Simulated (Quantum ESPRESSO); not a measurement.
# PbSe (Clausthalite): converging a phonon run, part 4 of 6

Aim: how the phonons of PbSe (Clausthalite) move with one setting, and at what cost.

Quantum ESPRESSO 7.5; DFT LDA, scalar-relativistic, plane waves, PseudoDojo norm-conserving pseudopotentials.

So far. Step 18 (The series together: ecutwfc): The loosest runs are far off; in its optical modes the run next to the reference lies 0.01 cm⁻¹ from it. Step 29 (Zone-centre response, k mesh 12×12×12): The highest optical mode lies at 46.5 cm⁻¹, +77.7 from the run before. The relaxed cell has a = 6.041 Å (conventional setting).

## (31) Linear response at Γ, k mesh 16×16×16

It starts from a fresh copy of the ground state of step 30.

ph.in reads:

```
phonons
&inputph
   prefix = 'x'
   outdir = './tmp'
   fildyn = 's.dyn'
   tr2_ph = 1.0d-18
   alpha_mix(1) = 0.4
   nmix_ph = 8
/
0.000000000000 0.000000000000 0.000000000000
```

Run with:

```sh
$ OMP_NUM_THREADS=1 mpirun -n 4 ph.x -nk 4 -in ph.in > ph.out
```

Output:

```text
[banners, grids, parts of the stress and lines that vanish by symmetry left out]
[banner, memory and clock lines left out]
Program PHONON v.7.5

[...]
Exchange-correlation= PW
                           (   1   4   0   0   0   0   0)
[...]
kinetic-energy cut-off    =      86.0000  Ry
     charge density cut-off    =     344.0000  Ry
     convergence threshold     =      1.0E-18
[...]
Exchange-correlation= PW
                           (   1   4   0   0   0   0   0)
[...]
q = (   0.0000000   0.0000000   0.0000000 )
     49 Sym.Ops. (with q -> -q+G )
     G cutoff = 1135.6313  (  39957 G-vectors)     FFT grid: ( 48, 48, 48)
     number of k points=   145  Gaussian smearing, width (Ry)=  0.0020
[...]
Mode symmetry, O_h (m-3m)  point group:
[...]
Representation #   1 modes #   1   2   3
[...]
End of self-consistent calculation
     Convergence has been achieved
     Representation #   2 modes #   4   5   6
[...]
thresh= 1.775E-07 alpha_mix =  0.400 |ddv_scf|^2 =  2.643E-14
      iter #   7   av.it.:  15.2
      thresh= 1.626E-08 alpha_mix =  0.400 |ddv_scf|^2 =  3.370E-15
```

It took 18 min on 4 MPI ranks of Arm Neoverse V1, shared host.

The run was cut off at its time limit.

## (32) The series together: k divisions

No sum rule. Series, by row:

| k divisions (longest) | mode 1 (cm⁻¹) | mode 2 (cm⁻¹) | mode 3 (cm⁻¹) | mode 4 (cm⁻¹) | mode 5 (cm⁻¹) | mode 6 (cm⁻¹) | pressure (GPa) | CPU time (s) |
| --- | --- | --- | --- | --- | --- | --- | --- | --- |
| 2 | -326.7 | -326.7 | -326.7 | 2.09 | 2.09 | 2.09 | 2.7 | 195.2 |
| 3 | 2.2 | 2.2 | 2.2 | 27.62 | 27.62 | 27.62 | -1.13 | 184.5 |
| 4 | -164.8 | -164.8 | -164.8 | -0.52 | -0.52 | -0.52 | -0.08 | 349.3 |
| 6 | -82 | -82 | -82 | 2.61 | 2.61 | 2.61 | -0.09 | 587.6 |
| 8 | -31.22 | -31.22 | -31.22 | 0.47 | 0.47 | 0.47 | -0.02 | 1102 |
| 12 | -1.09 | -1.09 | -1.09 | 46.5 | 46.5 | 46.5 | 0 | 2555 |

Shifts of the modes along the series. Table of frequency less that of the tightest run, optical mode 1 by k divisions:

| k divisions | frequency less that of the tightest run, optical mode 1 (cm⁻¹) |
| --- | --- |
| 2.00 | -373 |
| 3.00 | -18.9 |
| 4.00 | -211 |
| 6.00 | -128 |
| 8.00 | -77.7 |
| 12.00 | 0 |

The loosest runs are far off; in its optical modes the run next to the reference lies 77.72 cm⁻¹ from it.

## (33) Self-consistent run for the response, ecutrho 344 Ry

scf.in reads:

```
&control
   calculation = 'scf'
   prefix = 'x'
   outdir = './tmp'
   pseudo_dir = './pseudo'
   tprnfor = .true.
   tstress = .true.
/
&system
   ibrav = 2
   celldm(1) = 11.41614124
   nat = 2
   ntyp = 2
   ecutwfc = 86.0
   occupations = 'smearing'
   smearing = 'gaussian'
   degauss = 0.002
/
&electrons
   conv_thr = 1.0d-12
   mixing_beta = 0.7
   electron_maxstep = 100
/
ATOMIC_SPECIES
 Pb    207.2000  Pb.upf
 Se     78.9710  Se.upf
ATOMIC_POSITIONS crystal
 Pb     0.000000000   0.000000000   0.000000000
 Se     0.500000000   0.500000000   0.500000000
K_POINTS automatic
 12 12 12 0 0 0
```

Run with:

```sh
$ OMP_NUM_THREADS=1 mpirun -n 4 pw.x -nk 4 -in scf.in > scf.out
```

Output:

```text
[banners, grids, parts of the stress and lines that vanish by symmetry left out]
[banner, memory and clock lines left out]
Program PWSCF v.7.5

[...]
kinetic-energy cutoff     =      86.0000  Ry
     charge density cutoff     =     344.0000  Ry
     scf convergence threshold =      1.0E-12
[...]
Exchange-correlation= SLA  PW   NOGX NOGC
                           (   1   4   0   0   0   0   0)
[...]
48 Sym. Ops., with inversion, found
[...]
number of k points=    72  Gaussian smearing, width (Ry)=  0.0020
[...]
End of self-consistent calculation
[...]
the Fermi energy is     9.8653 ev
!    total energy              =    -382.96279847 Ry
[...]
convergence has been achieved in  12 iterations
[...]
atom    1 type  1   force =     0.00000000    0.00000000    0.00000000
     atom    2 type  2   force =     0.00000000    0.00000000    0.00000000
     Total force =     0.000000     Total SCF correction =     0.000000
[...]
total   stress  (Ry/bohr**3)                   (kbar)     P=        0.02
[...]
XML data file, charge density, pseudopotentials, collected wavefunctions
```

The job ended after 36 s (4 MPI ranks; 2.4 min of CPU time).

## (34) Linear response at Γ, ecutrho 344 Ry

The density cutoff sets the real-space grid. Four times the wave cutoff is exact for the density of norm-conserving files; finer grids help exchange and correlation, core corrections and augmentation charges.

It starts from a fresh copy of the ground state of step 33.

ph.in is that of step 31.

Run with:

```sh
$ OMP_NUM_THREADS=1 mpirun -n 4 ph.x -nk 4 -in ph.in > ph.out
```

Output:

```text
[banners, grids, parts of the stress and lines that vanish by symmetry left out]
[banner, memory and clock lines left out]
Program PHONON v.7.5

[...]
Exchange-correlation= PW
                           (   1   4   0   0   0   0   0)
[...]
kinetic-energy cut-off    =      86.0000  Ry
     charge density cut-off    =     344.0000  Ry
     convergence threshold     =      1.0E-18
[...]
Exchange-correlation= PW
                           (   1   4   0   0   0   0   0)
[...]
q = (   0.0000000   0.0000000   0.0000000 )
     49 Sym.Ops. (with q -> -q+G )
     G cutoff = 1135.6313  (  39957 G-vectors)     FFT grid: ( 48, 48, 48)
     number of k points=    72  Gaussian smearing, width (Ry)=  0.0020
[...]
Mode symmetry, O_h (m-3m)  point group:
[...]
Representation #   1 modes #   1   2   3
[...]
thresh= 5.046E-06 alpha_mix =  0.400 |ddv_scf|^2 =  6.803E-10
      iter #   5   av.it.:  15.9
      thresh= 2.608E-06 alpha_mix =  0.400 |ddv_scf|^2 =  2.046E-12
```

Elapsed: 3 min, on 4 MPI ranks.

The run was cut off at its time limit.

## (35) Ground state, ecutrho 516 Ry

Changes to scf.in since step 33:

```diff
@@ -14,2 +14,3 @@
    ecutwfc = 86.0
+   ecutrho = 516.0
    occupations = 'smearing'
```

Run with:

```sh
$ OMP_NUM_THREADS=1 mpirun -n 4 pw.x -nk 4 -in scf.in > scf.out
```

Output:

```text
[banners, grids, parts of the stress and lines that vanish by symmetry left out]
[banner, memory and clock lines left out]
Program PWSCF v.7.5

[...]
kinetic-energy cutoff     =      86.0000  Ry
     charge density cutoff     =     516.0000  Ry
     scf convergence threshold =      1.0E-12
[...]
Exchange-correlation= SLA  PW   NOGX NOGC
                           (   1   4   0   0   0   0   0)
[...]
48 Sym. Ops., with inversion, found
[...]
number of k points=    72  Gaussian smearing, width (Ry)=  0.0020
[...]
End of self-consistent calculation
[...]
the Fermi energy is     9.8653 ev
!    total energy              =    -382.96279847 Ry
[...]
convergence has been achieved in  12 iterations
[...]
atom    1 type  1   force =    -0.00000000   -0.00000000   -0.00000000
     atom    2 type  2   force =    -0.00000000   -0.00000000    0.00000000
     Total force =     0.000000     Total SCF correction =     0.000000
[...]
total   stress  (Ry/bohr**3)                   (kbar)     P=        0.02
[...]
XML data file, charge density, pseudopotentials, collected wavefunctions
```

Run time: 36 s. Hardware: 4 MPI ranks; 2.4 min of CPU time.

## (36) Linear response at Γ, ecutrho 516 Ry

It starts from a fresh copy of the ground state of step 35.

ph.in is that of step 34.

Run with:

```sh
$ OMP_NUM_THREADS=1 mpirun -n 4 ph.x -nk 4 -in ph.in > ph.out
```

Output:

```text
[banners, grids, parts of the stress and lines that vanish by symmetry left out]
[banner, memory and clock lines left out]
Program PHONON v.7.5

[...]
Exchange-correlation= PW
                           (   1   4   0   0   0   0   0)
[...]
kinetic-energy cut-off    =      86.0000  Ry
     charge density cut-off    =     516.0000  Ry
     convergence threshold     =      1.0E-18
[...]
Exchange-correlation= PW
                           (   1   4   0   0   0   0   0)
[...]
q = (   0.0000000   0.0000000   0.0000000 )
     49 Sym.Ops. (with q -> -q+G )
     G cutoff = 1703.4470  (  73601 G-vectors)     FFT grid: ( 60, 60, 60)
     G cutoff = 1135.6313  (  39957 G-vectors)  smooth grid: ( 48, 48, 48)
     number of k points=    72  Gaussian smearing, width (Ry)=  0.0020
[...]
Mode symmetry, O_h (m-3m)  point group:
[...]
Representation #   1 modes #   1   2   3
[...]
thresh= 3.611E-06 alpha_mix =  0.400 |ddv_scf|^2 =  3.483E-10
      iter #   5   av.it.:  16.2
      thresh= 1.866E-06 alpha_mix =  0.400 |ddv_scf|^2 =  1.048E-12
```

Run time: 3.4 min. Hardware: 4 MPI ranks.

The run was cut off at its time limit.

## (37) Self-consistent run for the response, ecutrho 688 Ry

Changes to scf.in since step 35:

```diff
@@ -14,3 +14,3 @@
    ecutwfc = 86.0
-   ecutrho = 516.0
+   ecutrho = 688.0
    occupations = 'smearing'
```

Run with:

```sh
$ OMP_NUM_THREADS=1 mpirun -n 4 pw.x -nk 4 -in scf.in > scf.out
```

Output:

```text
[banners, grids, parts of the stress and lines that vanish by symmetry left out]
[banner, memory and clock lines left out]
Program PWSCF v.7.5

[...]
kinetic-energy cutoff     =      86.0000  Ry
     charge density cutoff     =     688.0000  Ry
     scf convergence threshold =      1.0E-12
[...]
Exchange-correlation= SLA  PW   NOGX NOGC
                           (   1   4   0   0   0   0   0)
[...]
48 Sym. Ops., with inversion, found
[...]
number of k points=    72  Gaussian smearing, width (Ry)=  0.0020
[...]
End of self-consistent calculation
[...]
the Fermi energy is     9.8653 ev
!    total energy              =    -382.96279847 Ry
[...]
convergence has been achieved in  12 iterations
[...]
atom    1 type  1   force =    -0.00000000   -0.00000000   -0.00000000
     atom    2 type  2   force =     0.00000000    0.00000000    0.00000000
     Total force =     0.000000     Total SCF correction =     0.000000
[...]
total   stress  (Ry/bohr**3)                   (kbar)     P=        0.02
[...]
XML data file, charge density, pseudopotentials, collected wavefunctions
```

It took 36 s on 4 MPI ranks.

## (38) Zone-centre response, ecutrho 688 Ry

It starts from a fresh copy of the ground state of step 37.

ph.in is that of step 36.

Run with:

```sh
$ OMP_NUM_THREADS=1 mpirun -n 4 ph.x -nk 4 -in ph.in > ph.out
```

Output:

```text
[banners, grids, parts of the stress and lines that vanish by symmetry left out]
[banner, memory and clock lines left out]
Program PHONON v.7.5

[...]
Exchange-correlation= PW
                           (   1   4   0   0   0   0   0)
[...]
kinetic-energy cut-off    =      86.0000  Ry
     charge density cut-off    =     688.0000  Ry
     convergence threshold     =      1.0E-18
[...]
Exchange-correlation= PW
                           (   1   4   0   0   0   0   0)
[...]
q = (   0.0000000   0.0000000   0.0000000 )
     49 Sym.Ops. (with q -> -q+G )
     G cutoff = 2271.2627  ( 113395 G-vectors)     FFT grid: ( 72, 72, 72)
     G cutoff = 1135.6313  (  39957 G-vectors)  smooth grid: ( 48, 48, 48)
     number of k points=    72  Gaussian smearing, width (Ry)=  0.0020
[...]
Mode symmetry, O_h (m-3m)  point group:
[...]
Representation #   1 modes #   1   2   3
[...]
thresh= 1.420E-06 alpha_mix =  0.400 |ddv_scf|^2 =  6.062E-13
      iter #   6   av.it.:  16.9
      thresh= 7.786E-08 alpha_mix =  0.400 |ddv_scf|^2 =  1.092E-14
```

Wall time 4 min (4 MPI ranks).

The run was cut off at its time limit.

## (39) Ground state, ecutrho 860 Ry

Changes to scf.in since step 37:

```diff
@@ -14,3 +14,3 @@
    ecutwfc = 86.0
-   ecutrho = 688.0
+   ecutrho = 860.0
    occupations = 'smearing'
```

Run with:

```sh
$ OMP_NUM_THREADS=1 mpirun -n 4 pw.x -nk 4 -in scf.in > scf.out
```

Output:

```text
[banners, grids, parts of the stress and lines that vanish by symmetry left out]
[banner, memory and clock lines left out]
Program PWSCF v.7.5

[...]
kinetic-energy cutoff     =      86.0000  Ry
     charge density cutoff     =     860.0000  Ry
     scf convergence threshold =      1.0E-12
[...]
Exchange-correlation= SLA  PW   NOGX NOGC
                           (   1   4   0   0   0   0   0)
[...]
48 Sym. Ops., with inversion, found
[...]
number of k points=    72  Gaussian smearing, width (Ry)=  0.0020
[...]
End of self-consistent calculation
[...]
the Fermi energy is     9.8653 ev
!    total energy              =    -382.96279847 Ry
[...]
convergence has been achieved in  12 iterations
[...]
atom    1 type  1   force =     0.00000000    0.00000000    0.00000000
     atom    2 type  2   force =    -0.00000000   -0.00000000   -0.00000000
     Total force =     0.000000     Total SCF correction =     0.000000
[...]
total   stress  (Ry/bohr**3)                   (kbar)     P=        0.02
[...]
XML data file, charge density, pseudopotentials, collected wavefunctions
```

The job ended after 36 s (4 MPI ranks; 2.4 min of CPU time).

## (40) Linear response at Γ, ecutrho 860 Ry

It starts from a fresh copy of the ground state of step 39.

ph.in is that of step 38.

Run with:

```sh
$ OMP_NUM_THREADS=1 mpirun -n 4 ph.x -nk 4 -in ph.in > ph.out
```

Output:

```text
[banners, grids, parts of the stress and lines that vanish by symmetry left out]
[banner, memory and clock lines left out]
Program PHONON v.7.5

[...]
Exchange-correlation= PW
                           (   1   4   0   0   0   0   0)
[...]
kinetic-energy cut-off    =      86.0000  Ry
     charge density cut-off    =     860.0000  Ry
     convergence threshold     =      1.0E-18
[...]
Exchange-correlation= PW
                           (   1   4   0   0   0   0   0)
[...]
q = (   0.0000000   0.0000000   0.0000000 )
     49 Sym.Ops. (with q -> -q+G )
     G cutoff = 2839.0784  ( 158341 G-vectors)     FFT grid: ( 75, 75, 75)
     G cutoff = 1135.6313  (  39957 G-vectors)  smooth grid: ( 48, 48, 48)
     number of k points=    72  Gaussian smearing, width (Ry)=  0.0020
[...]
Mode symmetry, O_h (m-3m)  point group:
[...]
Representation #   1 modes #   1   2   3
[...]
thresh= 9.828E-09 alpha_mix =  0.400 |ddv_scf|^2 =  1.530E-15
      iter #   8   av.it.:  17.0
      thresh= 3.912E-09 alpha_mix =  0.400 |ddv_scf|^2 =  2.519E-17
```

It took 5.1 min on 4 MPI ranks.

The run was cut off at its time limit.

## (41) Ground state, ecutrho 1032 Ry

Changes to scf.in since step 39:

```diff
@@ -14,3 +14,3 @@
    ecutwfc = 86.0
-   ecutrho = 860.0
+   ecutrho = 1032.0
    occupations = 'smearing'
```

Run with:

```sh
$ OMP_NUM_THREADS=1 mpirun -n 4 pw.x -nk 4 -in scf.in > scf.out
```

Output:

```text
[banners, grids, parts of the stress and lines that vanish by symmetry left out]
[banner, memory and clock lines left out]
Program PWSCF v.7.5

[...]
kinetic-energy cutoff     =      86.0000  Ry
     charge density cutoff     =    1032.0000  Ry
     scf convergence threshold =      1.0E-12
[...]
Exchange-correlation= SLA  PW   NOGX NOGC
                           (   1   4   0   0   0   0   0)
[...]
48 Sym. Ops., with inversion, found
[...]
number of k points=    72  Gaussian smearing, width (Ry)=  0.0020
[...]
End of self-consistent calculation
[...]
the Fermi energy is     9.8653 ev
!    total energy              =    -382.96279847 Ry
[...]
convergence has been achieved in  12 iterations
[...]
atom    1 type  1   force =     0.00000000    0.00000000    0.00000000
     atom    2 type  2   force =    -0.00000000   -0.00000000   -0.00000000
     Total force =     0.000000     Total SCF correction =     0.000000
[...]
total   stress  (Ry/bohr**3)                   (kbar)     P=        0.02
[...]
XML data file, charge density, pseudopotentials, collected wavefunctions
```

The job ended after 38 s (4 MPI ranks; 2.5 min of CPU time).

## (42) Linear response at Γ, ecutrho 1032 Ry

It starts from a fresh copy of the ground state of step 41.

ph.in is that of step 40.

Run with:

```sh
$ OMP_NUM_THREADS=1 mpirun -n 4 ph.x -nk 4 -in ph.in > ph.out
```

Output:

```text
[banners, grids, parts of the stress and lines that vanish by symmetry left out]
[banner, memory and clock lines left out]
Program PHONON v.7.5

[...]
Exchange-correlation= PW
                           (   1   4   0   0   0   0   0)
[...]
kinetic-energy cut-off    =      86.0000  Ry
     charge density cut-off    =    1032.0000  Ry
     convergence threshold     =      1.0E-18
[...]
Exchange-correlation= PW
                           (   1   4   0   0   0   0   0)
[...]
q = (   0.0000000   0.0000000   0.0000000 )
     49 Sym.Ops. (with q -> -q+G )
     G cutoff = 3406.8940  ( 208255 G-vectors)     FFT grid: ( 90, 90, 90)
     G cutoff = 1135.6313  (  39957 G-vectors)  smooth grid: ( 48, 48, 48)
     number of k points=    72  Gaussian smearing, width (Ry)=  0.0020
[...]
Mode symmetry, O_h (m-3m)  point group:
[...]
Representation #   1 modes #   1   2   3
[...]
End of self-consistent calculation
     Convergence has been achieved
     Representation #   2 modes #   4   5   6
[...]
thresh= 3.569E-06 alpha_mix =  0.400 |ddv_scf|^2 =  1.941E-10
      iter #   4   av.it.:  16.9
      thresh= 1.393E-06 alpha_mix =  0.400 |ddv_scf|^2 =  1.561E-11
```

It took 8.2 min on 4 MPI ranks.

The run was cut off at its time limit.

## (43) Self-consistent run for the response, conv_thr 0.0001 Ry

Changes to scf.in since step 41:

```diff
@@ -14,3 +14,2 @@
    ecutwfc = 86.0
-   ecutrho = 1032.0
    occupations = 'smearing'
@@ -20,3 +19,3 @@
 &electrons
-   conv_thr = 1.0d-12
+   conv_thr = 1.0d-04
    mixing_beta = 0.7
```

Run with:

```sh
$ OMP_NUM_THREADS=1 mpirun -n 4 pw.x -nk 4 -in scf.in > scf.out
```

Output:

```text
[banners, grids, parts of the stress and lines that vanish by symmetry left out]
[banner, memory and clock lines left out]
Program PWSCF v.7.5

[...]
kinetic-energy cutoff     =      86.0000  Ry
     charge density cutoff     =     344.0000  Ry
     scf convergence threshold =      1.0E-04
[...]
Exchange-correlation= SLA  PW   NOGX NOGC
                           (   1   4   0   0   0   0   0)
[...]
48 Sym. Ops., with inversion, found
[...]
number of k points=    72  Gaussian smearing, width (Ry)=  0.0020
[...]
End of self-consistent calculation
[...]
the Fermi energy is     9.8645 ev
!    total energy              =    -382.96279025 Ry
[...]
convergence has been achieved in   4 iterations
[...]
atom    1 type  1   force =    -0.00000000   -0.00000000    0.00000000
     atom    2 type  2   force =     0.00000000    0.00000000    0.00000000
     Total force =     0.000000     Total SCF correction =     0.000000
[...]
total   stress  (Ry/bohr**3)                   (kbar)     P=        1.81
[...]
XML data file, charge density, pseudopotentials, collected wavefunctions
```

Run time: 16 s. Hardware: 4 MPI ranks.

## (44) Zone-centre response, conv_thr 0.0001 Ry

A loose ground state leaves noise in the wavefunctions that the response inherits.

It starts from a fresh copy of the ground state of step 43.

ph.in is that of step 42.

Run with:

```sh
$ OMP_NUM_THREADS=1 mpirun -n 4 ph.x -nk 4 -in ph.in > ph.out
```

Output:

```text
[banners, grids, parts of the stress and lines that vanish by symmetry left out]
[banner, memory and clock lines left out]
Program PHONON v.7.5

[...]
Exchange-correlation= PW
                           (   1   4   0   0   0   0   0)
[...]
kinetic-energy cut-off    =      86.0000  Ry
     charge density cut-off    =     344.0000  Ry
     convergence threshold     =      1.0E-18
[...]
Exchange-correlation= PW
                           (   1   4   0   0   0   0   0)
[...]
q = (   0.0000000   0.0000000   0.0000000 )
     49 Sym.Ops. (with q -> -q+G )
     G cutoff = 1135.6313  (  39957 G-vectors)     FFT grid: ( 48, 48, 48)
     number of k points=    72  Gaussian smearing, width (Ry)=  0.0020
[...]
Mode symmetry, O_h (m-3m)  point group:
[...]
Representation #   1 modes #   1   2   3
[...]
thresh= 1.000E-02 alpha_mix =  0.400 |ddv_scf|^2 =  4.044E-06
      iter #   2   av.it.:  15.8
      thresh= 2.011E-04 alpha_mix =  0.400 |ddv_scf|^2 =  6.076E-08
```

The job ended after 80 s (4 MPI ranks).

The run was cut off at its time limit.

## (45) Ground state, conv_thr 1e-06 Ry

Changes to scf.in since step 43:

```diff
@@ -19,3 +19,3 @@
 &electrons
-   conv_thr = 1.0d-04
+   conv_thr = 1.0d-06
    mixing_beta = 0.7
```

Run with:

```sh
$ OMP_NUM_THREADS=1 mpirun -n 4 pw.x -nk 4 -in scf.in > scf.out
```

Output:

```text
[banners, grids, parts of the stress and lines that vanish by symmetry left out]
[banner, memory and clock lines left out]
Program PWSCF v.7.5

[...]
kinetic-energy cutoff     =      86.0000  Ry
     charge density cutoff     =     344.0000  Ry
     scf convergence threshold =      1.0E-06
[...]
Exchange-correlation= SLA  PW   NOGX NOGC
                           (   1   4   0   0   0   0   0)
[...]
48 Sym. Ops., with inversion, found
[...]
number of k points=    72  Gaussian smearing, width (Ry)=  0.0020
[...]
End of self-consistent calculation
[...]
the Fermi energy is     9.8653 ev
!    total energy              =    -382.96279845 Ry
[...]
convergence has been achieved in   7 iterations
[...]
atom    1 type  1   force =     0.00000000    0.00000000    0.00000000
     atom    2 type  2   force =     0.00000000    0.00000000    0.00000000
     Total force =     0.000000     Total SCF correction =     0.000000
[...]
total   stress  (Ry/bohr**3)                   (kbar)     P=       -0.25
[...]
XML data file, charge density, pseudopotentials, collected wavefunctions
```

The job ended after 24 s (4 MPI ranks; 95 s of CPU time).

[end of part 4 of 6]

[Host names and launcher messages were left out of these logs when they were recorded.]

[Logs are printed without paths, hosts, clocks, repeated set-up lines and the standing remarks that a program may print on its own settings, such as how far it seeks lower states.]

[Hosts, paths, dates, database ids (printed as entryN), source tags and the programs' standing remarks are cut or masked in the printed files.]
